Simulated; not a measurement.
# CdCu2GeSe4 (I-42m): given cell or relaxed cell?

Aim: gaps of CdCu2GeSe4 (I-42m) at the database cell and after a full relaxation.

Main program and level: unnamed code; r2SCAN, HSE06 and G0W0, plane waves, PAW.

**What was measured.**

- Gap 1.2 eV: direct allowed gap from extrapolation of (alpha h nu)^2; optical absorption; 300 K; bulk crystal (single crystal grown by horizontal Bridgman method, annealed at 770 K) (“Specific features of band structure and optical anisotropy of Cu2CdGeSe4 quaternary compounds”, 2013, arxiv:1311.6753).

Most raw output is cut from this account.

In doubt: one-shot GW on d or f shells is unsure (steps 6, 7), so the values of those runs are not to be relied on.

### Step 1. Set-up

Symmetry: I-42m, No. 121, tetragonal system. The conventional cell has a = 5.748 Å, b = 5.748 Å, c = 11.053 Å, α = 90.00°, β = 90.00°, γ = 90.00°. Nearest to Cd lie 4 Se at 2.65 Å. Nearest to Cu lie 4 Se at 2.41 Å. Nearest to Ge lie 4 Se at 2.38 Å. Se has 1 Ge at 2.38 Å and 2 Cu at 2.41 Å and 1 Cd at 2.65 Å nearest. Farther neighbours and most contacts between anions are not listed.

The cell and positions come from the Crystallography Open Database and are kept as given unless a step says otherwise.

### Step 2. r2SCAN bands at the given cell

Levels along a band path, at the cheap level, show where the edges lie and whether the meshes to come will hold them.

This step: DFT, r2SCAN, plane waves, PAW; PAW set soft_1.

The input, input.yaml:

```yaml
crystal:
  lattice:
    - [-2.8741, 2.8741, 5.52665]
    - [2.8741, -2.8741, 5.52665]
    - [2.8741, 2.8741, -5.52665]
  atoms:
    - { symbol: Cd, position: [0.0, 0.0, 0.0] }
    - { symbol: Cu, position: [0.25, 0.75, 0.5] }
    - { symbol: Cu, position: [0.75, 0.25, 0.5] }
    - { symbol: Ge, position: [0.5, 0.5, 0.0] }
    - { symbol: Se, position: [0.4042, 0.4042, 0.541] }
    - { symbol: Se, position: [0.5958, 0.1368, 0.0] }
    - { symbol: Se, position: [0.8632, 0.8632, 0.459] }
    - { symbol: Se, position: [0.1368, 0.5958, 0.0] }
kpoints:
  mp_grid: { grid: [6, 6, 6] }
  band_path:
    path:
      - [[0.0, 0.0, 0.0], [0.0, 0.0, 0.5], [0.25, 0.25, 0.25], [0.0, 0.5, 0.0], [0.0, 0.0, 0.0], [0.5, 0.5, -0.5], [0.31761139, 0.68238861, -0.31761139]]
      - [[-0.31761139, 0.31761139, 0.31761139], [0.0, 0.0, 0.0]]
      - [[0.0, 0.0, 0.5], [-0.13522277, 0.13522277, 0.5]]
      - [[0.5, 0.5, -0.13522277], [0.5, 0.5, -0.5]]
    npoints: 10
hamiltonian:
  xc: r2scan
  pseudopotentials: { kind: paw, paw: { folder: soft_1 } }
scf:
  occupations: { method: fermi_dirac, width: 0.02 }
  n_extra_bands: 6
output:
  eigenvalues: true
  forces: true
  stress: true
```

Launch:

```sh
> dft run input.yaml --threads 24 --pin off --max-ram 82944MiB --backend cuda --events-out ev --progress --plain --runs-dir out --devices 1 --max-vram 78GiB
```

It took 2.8 s on 1 × NVIDIA GB200 (shared by 2 runs) with 24 threads of Arm Neoverse V2, shared host; peak memory 1.4 GiB; 7.5 s of CPU time.

This step gave:

```yaml
pressure: 0.8737 GPa
filled_bands: 68
gap: 0.2451 eV
valence_top_at: Γ
conduction_bottom_at: Γ
least_direct_gap: 0.2451 eV
```

The gap is direct, at Γ.

### Step 3. Relaxing cell and ions

A relaxation at this level of theory: leftover forces would pass straight into the levels.

input.yaml, the sections that differ from step 2:

```yaml
kpoints:
  mp_grid: { grid: [6, 6, 6] }
scf:
  occupations: { method: fermi_dirac, width: 0.02 }
relax:
  f_tol: 0.01
  max_steps: 60
  cell: {}
# crystal, hamiltonian: as in step 2
# output: removed
```

Elapsed: 4.1 s, on 1 × NVIDIA GB200 (shared by 2 runs) with 24 threads; peak memory 1.2 GiB; 12 s of CPU time.

Relaxation path:

```csv
step,energy less that of the first step (eV),largest force component (eV/Å),pressure (GPa),volume (Å³)
1,0.0000,0.1953,0.87,182.61
2,-0.0124,0.0475,-0.02,184.78
3,-0.0134,0.0053,-0.02,184.70
4,-0.0140,0.0054,-0.01,184.70
```

The log counts 1 steps on a newly chosen plane-wave basis, not all of them marked here; energy and pressure can jump at such steps.

The run keeps the 8 symmetry operations that it works with, so distortions that break them were not tested.

```csv
"conventional cell, symmetrised",before,after,change
a (Å),5.748,5.774,+0.4 %
b (Å),5.748,5.774,+0.4 %
c (Å),11.053,11.080,+0.2 %
volume (Å³/atom),22.83,23.09,+1.1 %
```

The atoms that moved most (Å, as changes of fractional coordinates times the final cell):

```csv
atom,dx,dy,dz,length
Se6,-0.006,0.006,-0.017,0.019
Se8,0.006,-0.006,-0.017,0.019
Se7,0.006,0.006,0.017,0.019
Se5,-0.006,-0.006,0.017,0.019
```

### Step 4. r2SCAN at the relaxed cell

The input, input.yaml:

```yaml
crystal:
  lattice:
    - [-2.8870059544, 2.8870059544, 5.5399002604]
    - [2.8870059544, -2.8870059544, 5.5399002604]
    - [2.8870059544, 2.8870059544, -5.5399002604]
  atoms:
    - { symbol: Cd, position: [0.0, 0.0, 0.0] }
    - { symbol: Cu, position: [0.25, 0.75, 0.5] }
    - { symbol: Cu, position: [0.75, 0.25, 0.5] }
    - { symbol: Ge, position: [0.5, 0.5, 0.0] }
    - { symbol: Se, position: [0.4046598502, 0.4046598502, 0.5388935272] }
    - { symbol: Se, position: [0.5953401498, 0.1342336771, 0.0] }
    - { symbol: Se, position: [0.8657663229, 0.8657663229, 0.4611064728] }
    - { symbol: Se, position: [0.1342336771, 0.5953401498, 0.0] }
kpoints:
  mp_grid: { grid: [6, 6, 6] }
  band_path:
    path:
      - [[0.0, 0.0, 0.0], [0.0, 0.0, 0.5], [0.25, 0.25, 0.25], [0.0, 0.5, 0.0], [0.0, 0.0, 0.0], [0.5, 0.5, -0.5], [0.31761139, 0.68238861, -0.31761139]]
      - [[-0.31761139, 0.31761139, 0.31761139], [0.0, 0.0, 0.0]]
      - [[0.0, 0.0, 0.5], [-0.13522277, 0.13522277, 0.5]]
      - [[0.5, 0.5, -0.13522277], [0.5, 0.5, -0.5]]
    npoints: 10
hamiltonian:
  xc: r2scan
  pseudopotentials: { kind: paw, paw: { folder: soft_1 } }
scf:
  occupations: { method: fermi_dirac, width: 0.02 }
  n_extra_bands: 6
output:
  eigenvalues: true
  forces: true
  stress: true
```

Wall time 3.5 s (1 × NVIDIA GB200 (shared by 2 runs) with 24 threads); peak memory 1.5 GiB; 8 s of CPU time.

Numbers from this step:

```
pressure             : -0.01412 GPa
gap                  : 0.1567 eV
valence top at       : Γ
conduction bottom at : Γ
least direct gap     : 0.1567 eV
```

The gap is direct, at Γ.

### Step 5. HSE06 at the relaxed cell

The screened hybrid is the usual rung above semilocal functionals: a quarter of exact exchange, cut off beyond a few ångström.

This step: DFT, HSE06, plane waves, PAW; PAW set soft_1.

The input, input.yaml:

```yaml
crystal:
  lattice:
    - [-2.8870059544, 2.8870059544, 5.5399002604]
    - [2.8870059544, -2.8870059544, 5.5399002604]
    - [2.8870059544, 2.8870059544, -5.5399002604]
  atoms:
    - { symbol: Cd, position: [0.0, 0.0, 0.0] }
    - { symbol: Cu, position: [0.25, 0.75, 0.5] }
    - { symbol: Cu, position: [0.75, 0.25, 0.5] }
    - { symbol: Ge, position: [0.5, 0.5, 0.0] }
    - { symbol: Se, position: [0.4046598502, 0.4046598502, 0.5388935272] }
    - { symbol: Se, position: [0.5953401498, 0.1342336771, 0.0] }
    - { symbol: Se, position: [0.8657663229, 0.8657663229, 0.4611064728] }
    - { symbol: Se, position: [0.1342336771, 0.5953401498, 0.0] }
kpoints:
  mp_grid: { grid: [4, 4, 4] }
  band_path:
    path:
      - [0.0, 0.0, 0.0]
      - [0.0, 0.0, 0.5]
      - [0.25, 0.25, 0.25]
      - [0.0, 0.5, 0.0]
      - [0.5, 0.5, -0.5]
      - [0.31761139, 0.68238861, -0.31761139]
      - [-0.31761139, 0.31761139, 0.31761139]
      - [-0.13522277, 0.13522277, 0.5]
    npoints: 1
hamiltonian:
  xc: hse06
  pseudopotentials: { kind: paw, paw: { folder: soft_1 } }
scf:
  occupations: { method: fixed }
  n_extra_bands: 6
output:
  eigenvalues: true
```

Elapsed: 11 s, on 1 × NVIDIA GB200 (shared by 2 runs) with 24 threads; peak memory 2 GiB; 2 min of CPU time.

This step gave:

| Property | Result |
| --- | --- |
| gap | 0.8482 eV |
| valence top at | Γ |
| conduction bottom at | Γ |
| least direct gap | 0.8482 eV |

The gap stands +0.69 eV against r2SCAN.

### Step 6. G0W0 at the relaxed cell

Now the one-shot GW correction: screening in the RPA, then the self-energy of the levels asked for. This step takes PAW set soft_1 files.

This step: G0W0 on r2SCAN, plane waves, PAW; PAW set soft_1.

input.yaml, as its differences from that of step 5:

```diff
@@ -16,15 +16,4 @@
   mp_grid: { grid: [4, 4, 4] }
-  band_path:
-    path:
-      - [0.0, 0.0, 0.0]
-      - [0.0, 0.0, 0.5]
-      - [0.25, 0.25, 0.25]
-      - [0.0, 0.5, 0.0]
-      - [0.5, 0.5, -0.5]
-      - [0.31761139, 0.68238861, -0.31761139]
-      - [-0.31761139, 0.31761139, 0.31761139]
-      - [-0.13522277, 0.13522277, 0.5]
-    npoints: 1
 hamiltonian:
-  xc: hse06
+  xc: r2scan
   pseudopotentials: { kind: paw, paw: { folder: soft_1 } }
@@ -32,4 +21,7 @@
   occupations: { method: fixed }
-  n_extra_bands: 6
-output:
-  eigenvalues: true
+gw:
+  n_empty_bands: 432
+  ecut_chi: 102
+  qp_bands: [v2, c2]
+  qp_kpoints: band_edges
+  screening: { model: contour_deformation }
```

It took 21 s on 1 × NVIDIA GB200 (shared by 2 runs) with 24 threads; peak memory 3.2 GiB.

Numbers from this step:

| Quantity | Value |
| --- | --- |
| bands summed | 500 |
| RPA ε∞ on this mesh (eigenvalues) | 297.2, 297.2, 396.7 |
| plane waves in the screening matrix | 437 |
| G0W0 gap on the mesh | 0.3071 eV |
| k of the valence top | 0, 0, 0 |
| k of the conduction bottom | 0, 0, 0 |
| starting gap on the mesh | 0.1545 eV |
| least direct G0W0 gap on the computed points | 0.3071 eV |

The gap on the mesh goes from 0.15 eV to 0.31 eV, a correction of +0.15 eV. Between the two edge states, bare exchange in place of the xc potential would open the gap by 7.46 eV, and correlation takes back 7.31 eV.

### Step 7. G0W0 at the given cell

The input, input.yaml:

```yaml
crystal:
  lattice:
    - [-2.8741, 2.8741, 5.52665]
    - [2.8741, -2.8741, 5.52665]
    - [2.8741, 2.8741, -5.52665]
  atoms:
    - { symbol: Cd, position: [0.0, 0.0, 0.0] }
    - { symbol: Cu, position: [0.25, 0.75, 0.5] }
    - { symbol: Cu, position: [0.75, 0.25, 0.5] }
    - { symbol: Ge, position: [0.5, 0.5, 0.0] }
    - { symbol: Se, position: [0.4042, 0.4042, 0.541] }
    - { symbol: Se, position: [0.5958, 0.1368, 0.0] }
    - { symbol: Se, position: [0.8632, 0.8632, 0.459] }
    - { symbol: Se, position: [0.1368, 0.5958, 0.0] }
kpoints:
  mp_grid: { grid: [4, 4, 4] }
hamiltonian:
  xc: r2scan
  pseudopotentials: { kind: paw, paw: { folder: soft_1 } }
scf:
  occupations: { method: fixed }
gw:
  n_empty_bands: 427
  ecut_chi: 102
  qp_bands: [v2, c2]
  qp_kpoints: band_edges
  screening: { model: contour_deformation }
```

Wall time 23 s (1 × NVIDIA GB200 (shared by 2 runs) with 24 threads); peak memory 3.3 GiB.

Numbers from this step:

- bands summed: 495
- RPA ε∞ on this mesh (eigenvalues): 85.09, 85.09, 93.94
- plane waves in the screening matrix: 437
- G0W0 gap on the mesh: 0.4396 eV
- k of the valence top: 0, 0, 0
- k of the conduction bottom: 0, 0, 0
- starting gap on the mesh: 0.2433 eV
- least direct G0W0 gap on the computed points: 0.4396 eV

The gap on the mesh goes from 0.24 eV to 0.44 eV, a correction of +0.20 eV. Between the two edge states, bare exchange in place of the xc potential would open the gap by 7.95 eV, and correlation takes back 7.75 eV.

### Step 8. Together

G0W0 rows are gaps on the mesh, lowered by the amount that the mesh misses the start's edges, a rough step that assumes the same correction there.

```csv
level,given cell (eV),relaxed cell (eV),change (eV)
r2SCAN,0.25,0.16,−0.09
HSE06,-,0.85,-
G0W0@r2SCAN,0.44,0.31,−0.13
```

### Step 9. Outcome

```yaml
volume_change: +1.1 %
r2scan_given_cell: 0.25 eV
r2scan_relaxed_cell: 0.16 eV
hse06_relaxed_cell: 0.85 eV
g0w0_r2scan_relaxed_cell: 0.31 eV
g0w0_r2scan_given_cell: 0.44 eV
known_limits: not at the basis limit; mesh may overstate the screening; d shell near the gap, gap tends to lie low; no spin-orbit coupling; coarse k mesh
```

What this shows: Relaxation changes the volume by +1.1 % and the gap by −0.09 eV (r2SCAN) and −0.13 eV (G0W0@r2SCAN). Bands and cutoff are finite, so the gap is not at the basis limit. The miss can reach some tenths of an eV and take either sign; the mesh is an error of its own. The 4×4×4 mesh is coarse for this cell (its supercell is 27 Å along the shortest edge). The RPA ε∞ on it, from the r2SCAN start, is 85.09 and 93.94; such meshes misread the long-range screening, most where the gap is narrow. The RPA ε∞ on this mesh reaches over 25; with a narrow direct gap a coarse mesh can overstate it, and the correction is then too small. A d shell, filled or nearly so, lies near the gap. One-shot GW converges very slowly in bands there, not always from below, and on a semilocal start the gap tends to come out low; starts rich in exact exchange can overshoot instead. The many-body steps are scalar-relativistic: spin-orbit coupling is not in them.

[Paths, hosts, dates, memory and timing lines, banners, echoed tables and standing remarks are left out of the program output.]

[Logs are printed without paths, hosts, clocks, repeated set-up lines and the standing remarks that a program may print on its own settings, such as how far it seeks lower states.]

[Runs of the session that timed out or met a known fault of the program may be left out.]

[Cells called generated may have been cut or substituted from an entry of the Crystallography Open Database or the Materials Project.]

[Hosts, paths, dates, database ids (printed as entryN), source tags and the programs' standing remarks are cut or masked in the printed files.]
